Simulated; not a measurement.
# Computing U for Eu in EuAg4Sb2

Linear response gives U from how a shell's filling answers a small shift of its potential. The runs below do this for EuAg4Sb2.

Program: an electronic-structure code. Level of theory: functionals named at each step; plane waves, U on orthogonalised atomic orbitals unless named otherwise, collinear spin, no spin–orbit coupling. Results are calculated unless marked as measured.

## (1) Set-up

Symmetry: R-3m, No. 166, trigonal system. The conventional cell has a = 4.724 Å, b = 4.724 Å, c = 24.689 Å, α = 90.00°, β = 90.00°, γ = 120.00°. Nearest to Eu lie 6 Sb at 3.32 Å and 8 Ag at 3.50 to 3.69 Å. Ag has 4 Sb at 2.82 to 3.16 Å and 9 Ag at 2.91 to 3.53 Å and 1 Eu at 3.50 Å nearest. Nearest to Ag lie 3 Sb at 2.79 Å and 7 Ag at 2.91 to 3.53 Å and 3 Eu at 3.69 Å. Sb has 7 Ag at 2.79 to 3.16 Å and 3 Eu at 3.32 Å nearest. Farther neighbours are not listed.

## (2) The magnetic state

The response depends on the magnetic state, so a state is chosen first, with a typed U.

One start converged, under PBE with U = 6.12 eV on Eu f, ortho-atomic projectors.

Contents of input.yaml:

```yaml
crystal:
  lattice:
    - [2.36195, 1.363672468, 8.229666667]
    - [-2.36195, 1.363672468, 8.229666667]
    - [0.0, -2.727344937, 8.229666667]
  atoms:
    - { symbol: Eu, position: [0.0, 0.0, 0.0], spin: 7.0 }
    - { symbol: Ag, position: [0.14196, 0.14196, 0.14196] }
    - { symbol: Ag, position: [0.85804, 0.85804, 0.85804] }
    - { symbol: Ag, position: [0.43411, 0.43411, 0.43411] }
    - { symbol: Ag, position: [0.56589, 0.56589, 0.56589] }
    - { symbol: Sb, position: [0.25634, 0.25634, 0.25634] }
    - { symbol: Sb, position: [0.74366, 0.74366, 0.74366] }
magnetization:
  spin_polarized: true
kpoints:
  mp_grid: { grid: [8, 8, 8] }
hamiltonian:
  xc: pbe
  hubbard:
    sites: [{ species: Eu, l: f, u_eff: 6.12 }]
    projectors: ortho-atomic
scf:
  occupations: { method: fermi_dirac, width: 0.1 }
output:
  eigenvalues: true
```

Started as:

```bash
$ dft run input.yaml --threads 4 --pin off --max-ram 14336MiB --backend cpu --events-out ev --progress --plain --runs-dir out
```

Numbers of over 12 decimals in the logs are rounded to 6 here.

What it wrote:

```text
basis.fft_grid_basis auto: the FFT boxes are laid along the combinations [[1, 0, -1], [0, 1, -1], [0, 0, 1]] of the cell's own vectors, 4.724, 4.724 and 8.670 Å long. The dense box has 32×32×60 points. Along the cell's own vectors, as sized, it would have 60×60×60, 3.52 times as many. Of the 12 symmetry operations that the crystal satisfies within crystal.symmetry.tolerance (time reversal apart; of a slab, those that [...]
Engine: dft, aarch64-unknown-linux-gnu
Pseudopotentials: kind: paw
Pseudopotential: Eu, paw, valence charge 17, recommended cutoff 420 eV (normal), Eu.paw
Pseudopotential: Ag, paw, valence charge 19, recommended cutoff 420 eV (normal), Ag.paw
Pseudopotential: Sb, paw, valence charge 15, recommended cutoff 420 eV (normal), Sb.paw
Functional definition: PBE
  parameter kappa = 0.804
  parameter beta = 0.066725
  exchange = pbe_x(kappa = kappa, mu = beta*pi^2/3)
  correlation = pbe_c(beta = beta)
Crystal: 7 atoms, lattice volume = 159.043 Å³
Basis set: ecut = 420 eV, 3105 PW (Γ), FFT grids on a1−a3, a2−a3, a3
Bands: 78, of which v1, the nominal top of the filled ones, is band 62 counted from 1 (61 counted from 0)
Symmetry: 12 space group operations
Space group: R-3m (ITA 166), of the structure as read, at distance tolerance 5.4e-5 Å
Magnetic group: BNS 166.97 (UNI 1327), of the structure as read, at distance tolerance 5.4e-5 Å
k-points: 65 of 512
Non-local potential: Eu, projectors of the file, l = 0: 3, l = 1: 2, l = 2: 2, l = 3: 3
Non-local potential: Ag, projectors of the file, l = 0: 3, l = 1: 2, l = 2: 2, l = 3: 1
[...]
Absolute magnetization: 7.2183 μB (∫|ρ↑−ρ↓|, with the PAW one-centre terms)
Spin contamination: 0.0525 ħ² per cell (⟨S²⟩ above its minimum at these occupations)
Per-site moments (μB) at R_I (Å): [(6.950997, 1.371324), (-0.00286561, 1.164870), (-0.00286561, 1.164870), (-0.00552348, 1.150808), (-0.00552348, 1.150808), (-0.019131, 1.150808), (-0.019131, 1.150808)]
Free energy (F): -52099.612518 eV
Harris-Foulkes:  -52099.612518 eV  (|F-HF|=9.82e-10)
Internal energy: -52099.575546 eV  (E = F + TS)
E sigma→0 (E₀):  -52099.594032 eV
Entropy (-TS):   -0.036972 eV (-5.282 meV/atom)
Fermi energy:    13.872988 eV
--- Per-component energies (eV) ---
  E_band       = -1416.548088
  E_kinetic    = 2875.729828
  E_local      = -16868.278599  (includes V_loc(G=0)·N_el)
  E_nonlocal   = 1529.380066
  E_hartree    = 7636.121014
  E_xc         = -1193.639552
  E_vxc        = -1335.340691  (∫ρ·V_xc dr)
  E_hubbard    = 0.152876  (on-site DFT+U / exact-exchange correction)
  E_vhub       = -21.008657  (the Hubbard potential's part of the band-sum identity)
  E_paw        = -31154.971383  (= ΣΔE_a)
  E_vpaw       = -2869.281050  (= ΣTr[D̂ρ^β])
  E_aug_tail   = 0.001267  (compensation charges beyond the density's cutoff)
  E_ewald      = -14924.071064
  E_smearing   = -0.036972  (= −TS)
  E_closure    = 0.000000  (closes the sum)
  Σ components = -52099.612518   (vs F -52099.612518, Δ=0.00e0)
--- Band table (eV; the first three rows and the last of 130) ---
  k-point 0 ↑: bands = [... 58 lower, 11.7680, 11.7969, 13.2469, 13.2469, 13.3452, 13.9258, 14.5413, 14.5413, ... 12 higher]
  k-point 1 ↑: bands = [... 58 lower, 11.7657, 11.7854, 12.4137, 13.0396, 13.1381, 13.7955, 13.9644, 14.7788, ... 12 higher]
  k-point 2 ↑: bands = [... 58 lower, 11.7589, 11.7605, 11.8106, 12.0708, 12.5761, 13.1264, 13.4899, 14.6367, ... 12 higher]
  k-point 64 ↓: bands = [... 58 lower, 14.3231, 14.8851, 16.2500, 16.2500, 16.6286, 17.3114, 17.3114, 17.5855, ... 12 higher]
Occupation matrices written to <dir>
[key lines of the parts left out:]
SCF converged after 16 iterations (8 of them in the search for the orbital order of the open f shells)
Magnetization: 7.0458 μB (65.0229 up, 57.9771 down)
```

Elapsed: 75 s, on 4 threads of Arm Neoverse V1, shared host; peak memory 1.5 GiB.

Reading the cycles: dr2 is the Hartree energy of the density residual (eV), the measure of convergence; HF is the Harris–Foulkes estimate of the energy, which meets the free energy F at convergence.

Spin moment in the sphere by atom:

```
atom  spin moment in the sphere (μB)
 Eu1                            6.95
 Ag2                            0.00
 Ag3                            0.00
 Ag4                           -0.01
 Ag5                           -0.01
 Sb6                           -0.02
 Sb7                           -0.02
```

## (3) PBE

A run without U, to see what the plain functional makes of this start.

input.yaml: that of step 2 with these lines changed.

```diff
@@ -6,3 +6,3 @@
   atoms:
-    - { symbol: Eu, position: [0.0, 0.0, 0.0], spin: 7.0 }
+    - { symbol: Eu, position: [0.0, 0.0, 0.0], spin: 7.6 }
     - { symbol: Ag, position: [0.14196, 0.14196, 0.14196] }
@@ -19,5 +19,2 @@
   xc: pbe
-  hubbard:
-    sites: [{ species: Eu, l: f, u_eff: 6.12 }]
-    projectors: ortho-atomic
 scf:
```

What it wrote:

```text
Warning: where an SCF of this run starts from atoms to list the orders of its open shells, Eu (site 0, from 0) starts with 6.32 μB on its 4f shell and 0.68 μB on its 5d shell, in the place of the 7.60 μB that the deck gives it: its open shells can hold no more by Hund's first rule. To start from spheres of the given moment, type scf.initial_density.shell_occupations: []
[...]
Crystal: 7 atoms, lattice volume = 159.043 Å³
Basis set: ecut = 420 eV, 3105 PW (Γ), FFT grids on a1−a3, a2−a3, a3
Bands: 79, of which v1, the nominal top of the filled ones, is band 62 counted from 1 (61 counted from 0)
Symmetry: 12 space group operations
[...]
k-points: 65 of 512
[...]
Starting moments: Σ|m| = 7.6 μB on 1 of 7 sites
[...]
SCF iter   1: F=—  HF=-52100.697977 eV  |F-HF|=—  |Δ(HF+E_count)|=         —  Δρ=3.86e-2 (↑3.86e-2 ↓3.04e-2)  dr2=1.05e1  dr2_m=4.35e-1  M=6.835 μB ∫|m|=7.079 μB  β_m=0.30  ethr=3.10e-3  ⟨swp⟩=6.2  Hψ=36478  notcnv=0  defer=16
[...]
SCF iter  13: F=-52099.932311 eV  HF=-52099.932311 eV  |F-HF|=2.35e-8  |Δ(HF+E_count)|=   2.40e-8  Δρ=3.24e-6 (↑3.24e-6 ↓6.35e-7)  dr2=2.57e-8  dr2_m=3.68e-9  M=6.893 μB ∫|m|=7.072 μB  ethr=7.31e-11  ⟨swp⟩=10.0  Hψ=42968  notcnv=0
SCF 1 converged in 13 iterations: F = -52099.932311 eV  dr2 = 2.57e-8
[...]
SCF converged after 13 iterations
Magnetization: 6.8935 μB (64.9467 up, 58.0533 down)
Absolute magnetization: 7.0761 μB (∫|ρ↑−ρ↓|, with the PAW one-centre terms)
[...]
Per-site moments (μB) at R_I (Å): [(6.787355, 1.371324), (-0.00171048, 1.164870), (-0.00171048, 1.164870), (-0.00468749, 1.150808), (-0.00468749, 1.150808), (-0.021179, 1.150808), (-0.021179, 1.150808)]
Free energy (F): -52099.932311 eV
[...]
Internal energy: -52099.840117 eV  (E = F + TS)
E sigma→0 (E₀):  -52099.886214 eV
Entropy (-TS):   -0.092194 eV (-13.171 meV/atom)
Fermi energy:    13.991783 eV
[...]
--- Band table (eV; the first three rows and the last of 130) ---
  k-point 0 ↑: bands = [... 58 lower, 13.5118, 13.5330, 13.5330, 13.5721, 13.9149, 13.9477, 14.6544, 14.6544, ... 13 higher]
  k-point 1 ↑: bands = [... 58 lower, 13.5171, 13.5362, 13.5370, 13.5831, 13.6427, 14.0768, 14.1092, 14.7506, ... 13 higher]
  k-point 2 ↑: bands = [... 58 lower, 13.5073, 13.5299, 13.5327, 13.5667, 13.5787, 13.6811, 13.7936, 14.5729, ... 13 higher]
  k-point 64 ↓: bands = [... 58 lower, 14.3296, 14.8731, 16.1244, 16.1244, 16.4556, 17.1985, 17.1985, 17.4602, ... 13 higher]
```

It took 41 s on 4 threads; peak memory 1.3 GiB.

Numbers from this step:

```
magnetization  : 6.893 μB
final state    : ferromagnetic
largest moment : 6.787 μB
```

## (4) Another input

The input is changed on purpose, to see how the run answers a poor choice.

input.yaml: that of step 3 with these lines changed.

```diff
@@ -18,5 +18,6 @@
 hamiltonian:
-  xc: pbe
+  xc: gga
 scf:
   occupations: { method: fermi_dirac, width: 0.1 }
+  max_iter: 75
 output:
```

What it wrote:

```text
Error: YAML parse error: error: line 19 column 7: hamiltonian.xc: unknown variant `gga`, expected one of `lda`, `lda-pw`, `pw92`, `pbe`, `pbesol`, `rpbe`, `revpbe`, `blyp`, `pbe0`, `revpbe0`, `b3lyp`, `b3lyp5`, `hse06`, `wpbeh`, `hiss`, `lc_wpbe`, `cam_b3lyp`, `hf`, `r2scan`, `r2scanh`, `r2scan0`, `r2scan50`
  --> <input>:19:7
   |
17 |   mp_grid: { grid: [8, 8, 8] }
18 | hamiltonian:
19 |   xc: gga
   |       ^ hamiltonian.xc: unknown variant `gga`, expected one of `lda`, `lda-pw`, `pw92`, `pbe`, `pbesol`, `rpbe`, `revpbe`, `blyp`, `pbe0`, `revpbe0`, `b3lyp`, `b3lyp5`, `hse06`, `wpbeh`, `hiss`, `lc_wpbe`, `cam_b3lyp`, `hf`, `r2scan`, `r2scanh`, `r2scan0`, `r2scan50`
20 | scf:
21 |   occupations: { method: fermi_dirac, width: 0.1 }
   |
```

Run time: 0.02 s. Hardware: 4 threads; peak memory 0.022 GiB.

The input was rejected at the start.

The program's message: “Error: YAML parse error: error: line 19 column 7: hamiltonian.xc: unknown variant `gga`, expected one of `lda`, `lda-pw`, `pw92`, `pbe`, `pbesol`, `rpbe`, `revpbe`, `blyp`, `pbe0`, `revpbe0`, `b3lyp`, …”

The change that led to it: hamiltonian.xc = "gga".

## (5) PBE, one cell

The cheapest recipe shifts the site in the one cell.

input.yaml: that of step 4 with these lines changed.

```diff
@@ -16,8 +16,10 @@
 kpoints:
-  mp_grid: { grid: [8, 8, 8] }
+  mp_grid: { grid: [7, 7, 7] }
 hamiltonian:
-  xc: gga
+  xc: pbe
+  hubbard:
+    sites: [{ species: Eu, l: f, u_eff: linear-response }]
+    projectors: ortho-atomic
 scf:
   occupations: { method: fermi_dirac, width: 0.1 }
-  max_iter: 75
 output:
```

What it wrote:

```text
[...]
davidson cushion auto → off  (block headroom 13 ≥ Hubbard manifold empty extent 4; pin scf.eigensolver.cushion to override)
LR-U cycle 1: input U_eff = [0.000] eV
Crystal: 7 atoms, lattice volume = 159.043 Å³
Basis set: ecut = 420 eV, 3105 PW (Γ), FFT grids on a1−a3, a2−a3, a3
Bands: 79, of which v1, the nominal top of the filled ones, is band 62 counted from 1 (61 counted from 0)
Symmetry: 12 space group operations
[...]
k-points: 44 of 343
[...]
Starting moments: Σ|m| = 7.6 μB on 1 of 7 sites
[...]
SCF iter  14: F=—  HF=-52099.924145 eV  |F-HF|=—  |Δ(HF+E_count)|=   1.57e-3  Δρ=5.03e-4 (↑5.03e-4 ↓5.96e-5)  dr2=4.49e-4  dr2_m=9.15e-5  M=6.897 μB ∫|m|=7.073 μB  β_m=0.30  ethr=8.63e-7  ⟨swp⟩=3.0  Hψ=12687  notcnv=0  defer=1
[...]
spin-set hold released at iteration 14 (site moments contracting): the magnetisation degrees of freedom join the quasi-Newton model from the next iteration; the mixer history was flushed
SCF iter  15: F=—  HF=-52099.924991 eV  |F-HF|=—  |Δ(HF+E_count)|=   8.46e-4  Δρ=5.32e-4 (↑5.32e-4 ↓6.23e-5)  dr2=4.74e-4  dr2_m=1.04e-4  M=6.907 μB ∫|m|=7.084 μB  β_m=0.65  ethr=3.65e-7  ⟨swp⟩=3.5  Hψ=13265  notcnv=0  defer=1
[...]
SCF iter  25: F=-52099.925797 eV  HF=-52099.925797 eV  |F-HF|=7.28e-12  |Δ(HF+E_count)|=  7.28e-12  Δρ=1.54e-8 (↑1.54e-8 ↓1.20e-8)  dr2=1.01e-12  dr2_m=5.84e-14  M=6.902 μB ∫|m|=7.078 μB  ethr=2.54e-12 (applied; sched 1.00e-12)  ⟨swp⟩=2.0  Hψ=12441  notcnv=0
SCF 1 converged in 25 iterations: F = -52099.925797 eV  dr2 = 1.01e-12
[...]
Starting moments: Σ|m| = 7.6 μB on 1 of 7 sites; this step starts from the density that it was given
[...]
SCF 2 converged in 11 iterations: F = -52099.840654 eV  dr2 = 2.41e-12
LR-U cycle 1: largest |computed − input| of the U and V asked for = 6.7649 eV
LR-U result after 1 cycle(s), on one cell, whose images are shifted too, at d_alpha = 0.0125 eV:
  orbit [0]: n₀ = 6.8122, χ₀ = -0.5915 eV⁻¹, χ = -0.1183 eV⁻¹, U = 6.765 eV (written back: yes)
Signs of the perturbation — each orbit's converged response is one sign's alone; on orbit [0], the minus sign is not solved: the plus sign's trace and free energy read its response alike
[...]
spin-set hold released at iteration 10 (settled: charge residual and site-moment steps within their bounds): the magnetisation degrees of freedom join the quasi-Newton model from the next iteration; the mixer history was flushed
[...]
SCF 3 converged in 15 iterations: F = -52099.591783 eV  dr2 = 6.48e-8
SCF converged after 15 iterations
Magnetization: 7.0495 μB (65.0247 up, 57.9753 down)
Absolute magnetization: 7.2188 μB (∫|ρ↑−ρ↓|, with the PAW one-centre terms)
[...]
Per-site moments (μB) at R_I (Å): [(6.955749, 1.371324), (-0.00293061, 1.164870), (-0.00293061, 1.164870), (-0.0054544, 1.150808), (-0.0054544, 1.150808), (-0.018701, 1.150808), (-0.018701, 1.150808)]
Free energy (F): -52099.591783 eV
[...]
Internal energy: -52099.552975 eV  (E = F + TS)
E sigma→0 (E₀):  -52099.572379 eV
Entropy (-TS):   -0.038808 eV (-5.544 meV/atom)
Fermi energy:    13.887338 eV
[...]
--- Band table (eV; the first three rows and the last of 88) ---
  k-point 0 ↑: bands = [... 58 lower, 11.4968, 11.5233, 13.2489, 13.2489, 13.3106, 13.9265, 14.5335, 14.5335, ... 13 higher]
  k-point 1 ↑: bands = [... 58 lower, 11.4947, 11.5101, 12.2551, 12.8519, 13.0918, 13.7432, 13.8568, 14.7865, ... 13 higher]
  k-point 2 ↑: bands = [... 58 lower, 11.4832, 11.4929, 11.5274, 11.7690, 12.3401, 12.8596, 13.4201, 14.5974, ... 13 higher]
  k-point 43 ↓: bands = [... 58 lower, 15.0693, 15.4258, 15.7983, 16.5071, 16.9666, 17.1714, 17.3356, 18.1709, ... 13 higher]
Occupation matrices written to <dir>
```

Elapsed: 99 s, on 4 threads; peak memory 1.5 GiB; 6.4 min of CPU time.

Bare and screened response, and U:

| site | electrons | χ₀ (1/eV) | χ (1/eV) | U (eV) |
| --- | --- | --- | --- | --- |
| Eu1 | 6.812 | -0.5915 | -0.1183 | 6.76 |

For Eu1 the on-site elements alone give 1/χ₀ − 1/χ = 6.76 eV, the inverses of the full matrices 6.76 eV, and the program reports 6.76 eV. The state, moments and gap printed next belong to the closing SCF at this U.

Numbers from this step:

| Quantity | Value |
| --- | --- |
| magnetization | 7.049 μB |
| final state | ferromagnetic |
| largest moment | 6.956 μB |

U on Eu is 6.76 eV. All images of the site are shifted together here, so the value is not converged.

## (6) PBE, q-mesh 2×2×2

A mesh of wavevectors stands for a supercell in which the shifted site is farther from its images.

input.yaml: that of step 5 with these lines changed.

```diff
@@ -16,3 +16,3 @@
 kpoints:
-  mp_grid: { grid: [7, 7, 7] }
+  mp_grid: { grid: [8, 8, 8] }
 hamiltonian:
@@ -22,2 +22,3 @@
     projectors: ortho-atomic
+    lr: { qmesh: [2, 2, 2] }
 scf:
```

What it wrote:

```text
[...]
LR-U cycle 1: input U_eff = [0.000] eV
Crystal: 7 atoms, lattice volume = 159.043 Å³
Basis set: ecut = 420 eV, 3105 PW (Γ), FFT grids on a1−a3, a2−a3, a3
Bands: 79, of which v1, the nominal top of the filled ones, is band 62 counted from 1 (61 counted from 0)
Symmetry: 12 space group operations
[...]
k-points: 65 of 512
[...]
Starting moments: Σ|m| = 7.6 μB on 1 of 7 sites
[...]
SCF iter  25: F=-52099.932311 eV  HF=-52099.932311 eV  |F-HF|=0.00e0  |Δ(HF+E_count)|=    0.00e0  Δρ=2.10e-8 (↑2.10e-8 ↓1.08e-8)  dr2=1.21e-12  dr2_m=1.00e-13  M=6.893 μB ∫|m|=7.072 μB  ethr=2.54e-12 (applied; sched 1.00e-12)  ⟨swp⟩=2.0  Hψ=18381  notcnv=0
SCF 1 converged in 25 iterations: F = -52099.932311 eV  dr2 = 1.21e-12
[...]
LR-U reference ψ shed before the perturbed-orbit SCFs — 0.48 GiB of wavefunction and exchange-operator storage released
NSCF: frozen V_eff on 65 k-points
[...]
DFPT response loops at q = (0, 0, -0.5) (fractional): preconditioner auto → Kerker (q_TF=auto, 2.614 Å⁻¹) (partly filled bands, converged f_vac=0.000); β = 1.00, the filter's whole step (`scf.mixing.beta` (0.30) is not read by the response loops under this deck's `scf.mixing.preconditioner`; to damp them name `kerker` or `kerker_dos`, under which they read `scf.mixing.beta`, and type it under 1.00, their step now; both keys bind the ground state too); Broyden in place of MSR1
[...]
LR-U cycle 1: largest |computed − input| of the U and V asked for = 7.2028 eV
LR-U result after 1 cycle(s), on the 2×2×2 q mesh at shift [0, 0, 0]:
[...]
q = [0.0000, 0.0000, 0.0000], weight 0.1250: sites [0] shifted on 65 pairs of k-points with 79 bands, 7 passes, the loops' stops and last bands leave some 3.8e-5 eV⁻¹ in χ
[...]
SCF 2 converged in 15 iterations: F = -52099.587313 eV  dr2 = 5.87e-8
SCF converged after 15 iterations
Magnetization: 7.0491 μB (65.0246 up, 57.9754 down)
Absolute magnetization: 7.2209 μB (∫|ρ↑−ρ↓|, with the PAW one-centre terms)
[...]
Per-site moments (μB) at R_I (Å): [(6.958393, 1.371324), (-0.00303454, 1.164870), (-0.00303454, 1.164870), (-0.00563803, 1.150808), (-0.00563803, 1.150808), (-0.018873, 1.150808), (-0.018873, 1.150808)]
Free energy (F): -52099.587313 eV
[...]
Internal energy: -52099.550614 eV  (E = F + TS)
E sigma→0 (E₀):  -52099.568963 eV
Entropy (-TS):   -0.036699 eV (-5.243 meV/atom)
Fermi energy:    13.870795 eV
[...]
--- Band table (eV; the first three rows and the last of 130) ---
  k-point 0 ↑: bands = [... 58 lower, 11.3089, 11.3330, 13.2494, 13.2494, 13.2905, 13.9273, 14.5284, 14.5284, ... 13 higher]
  k-point 1 ↑: bands = [... 58 lower, 11.3076, 11.3233, 12.3631, 13.0165, 13.1371, 13.7741, 13.9530, 14.7796, ... 13 higher]
  k-point 2 ↑: bands = [... 58 lower, 11.2970, 11.3094, 11.5089, 11.9047, 12.5627, 13.1019, 13.4771, 14.6391, ... 13 higher]
  k-point 64 ↓: bands = [... 58 lower, 14.3227, 14.8860, 16.2548, 16.2548, 16.6370, 17.3148, 17.3148, 17.5902, ... 13 higher]
Occupation matrices written to <dir>
```

Elapsed: 16 min, on 4 threads; peak memory 6.1 GiB.

Bare and screened response, and U:

```csv
site,electrons,χ₀ (1/eV),χ (1/eV),U (eV)
Eu1,6.812,-0.9984,-0.1217,7.20
```

For Eu1 the on-site elements alone give 1/χ₀ − 1/χ = 7.21 eV, the inverses of the full matrices 7.17 eV, and the program reports 7.20 eV, after an interpolation towards a dense mesh that it makes on unshifted meshes and on single cells of several shells. The state, moments and gap printed next belong to the closing SCF at this U.

This step gave:

```
magnetization  : 7.049 μB
final state    : ferromagnetic
largest moment : 6.958 μB
```

U on Eu is 7.20 eV here against 6.76 eV (+6 %) in the run that differs in the way the response is sampled and in its k-mesh (PBE, one cell), at 9.8 times its CPU time. Only one of the two values carries the program's interpolation, which is part of the difference.

(Continued in part 2 of 2.)

[Logs and program files are shortened in this print: banners, set-up blocks, solver, clock and traceback lines can be left out without a mark of their own.]

[Logs are printed without paths, hosts, clocks, repeated set-up lines and the standing remarks that a program may print on its own settings, such as how far it seeks lower states.]

[Hosts, paths, dates, database ids (printed as entryN), source tags and the programs' standing remarks are cut or masked in the printed files.]

[Where a cell is said to come from a database of computed structures, the database is the Materials Project.]
